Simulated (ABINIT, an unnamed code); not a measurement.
Two runs on Sr2SiS4 (P2_1/m).

The structure is monoclinic, space group P2_1/m (No. 11). The conventional cell has a = 6.609 Å, b = 6.660 Å, c = 8.262 Å, α = 90.00°, β = 108.22°, γ = 90.00°. Nearest to Sr lie 9 S at 2.96 to 3.80 Å and 4 Si at 3.51 to 3.93 Å. Nearest to Sr lie 8 S at 3.04 to 3.46 Å and 3 Si at 3.71 to 3.89 Å. Si has 4 S at 2.12 to 2.13 Å and 7 Sr at 3.51 to 3.93 Å nearest. Nearest to S lie 1 Si at 2.12 Å and 5 Sr at 3.03 to 3.80 Å. Nearest to S lie 1 Si at 2.13 Å and 4 Sr at 2.96 to 3.46 Å. Nearest to S lie 1 Si at 2.12 Å and 4 Sr at 3.01 to 3.13 Å. Farther neighbours and most contacts between anions are not listed.

```
Sr Si S
1.0
     6.60874    0.00000    0.00000
     0.00000    6.65954    0.00000
    -2.58275    0.00000    7.84823
Sr Si S
4 2 8
Cartesian
  -0.5836 4.9947 7.4700
  4.6096 1.6649 0.3782
  0.3772 4.9947 3.3690
  3.6488 1.6649 4.4793
  2.7088 4.9947 6.2538
  1.3172 1.6649 1.5944
  5.6993 4.9947 0.4833
  -1.6733 1.6649 7.3650
  4.4178 4.9947 4.9889
  -0.3918 1.6649 2.8594
  1.4689 3.3429 5.7861
  2.5571 0.0131 2.0621
  2.5571 3.3167 2.0621
  1.4689 6.6464 5.7861
```

The cell and positions are those that the Materials Project relaxed with its own functionals (PBE, PBE+U or r2SCAN), kept fixed.

The first (ABINIT, G0W0 on LDA, norm-conserving files, 2×2×2 mesh, 267 bands, screening to 114.3 eV, Godby-Needs plasmon pole) moved the gap on the mesh from 2.77 eV to 4.54 eV.

Question: What gap does the second give (ABINIT, G0W0 on LDA, norm-conserving files, 2×2×2 mesh, 267 bands, screening to 114.3 eV, von der Linden-Horsch plasmon pole)?

4.57 eV, that is +0.03 eV from the first. These two treatments agree here; that need not hold for other pole counts or grids.

In the G0W0 run levels were corrected at 2 k points alone, so a gap called «on the mesh» is the least over those, and an edge elsewhere would be missed.

The 2×2×2 mesh is coarse for this cell, which bears on the long-range parts of exchange and screening.

Wall times in the study that this comes from, which may hold more runs than are used here (ABINIT, LDA, Sr2SiS4, 14 atoms, cutoff 28 Ha), on shared hosts:

| run | k-mesh | bands | screening cutoff | frequencies | hardware | runs | wall time |
| --- | --- | --- | --- | --- | --- | --- | --- |
| SCF | 4×4×4 | – | – | – | 16 MPI ranks of Arm Neoverse N1 | 1 | 4.2 min |
| states at fixed density | 2×2×2 | 644 | – | – | 8 MPI ranks × 2 threads of Arm Neoverse N1 | 1 | 24 min |
| screening | 2×2×2 | 267 | 4.2 Ha | plasmon pole | 16 MPI ranks of Arm Neoverse N1 | 1 | 14 min |
| G0W0 self-energy | 2×2×2 | 267 | 4.2 Ha | plasmon pole | 16 MPI ranks of Arm Neoverse N1 | 2 | 1.7 to 3.2 min each |

Each time is that of one step. Some steps read the files of earlier runs, which need not all be listed here.

[Paths, hosts, dates, memory and timing lines, banners, echoed tables and standing remarks are left out of the program output.]

[Logs are printed without paths, hosts, clocks, repeated set-up lines and the standing remarks that a program may print on its own settings, such as how far it seeks lower states.]

[Runs of the session that timed out or met a known fault of the program may be left out.]

[Hosts, paths, dates, database ids (printed as entryN), source tags and the programs' standing remarks are cut or masked in the printed files.]

[G0W0 gaps are taken among the corrected bands and points alone; a level outside them can change the order at an edge.]

[Where the unnamed code stands beside ABINIT at settings called matched, ABINIT's density can come from a denser mesh and the files from another edition; pairs whose starting gaps differed by over 0.03 eV were left out, so agreement reads better than it is.]
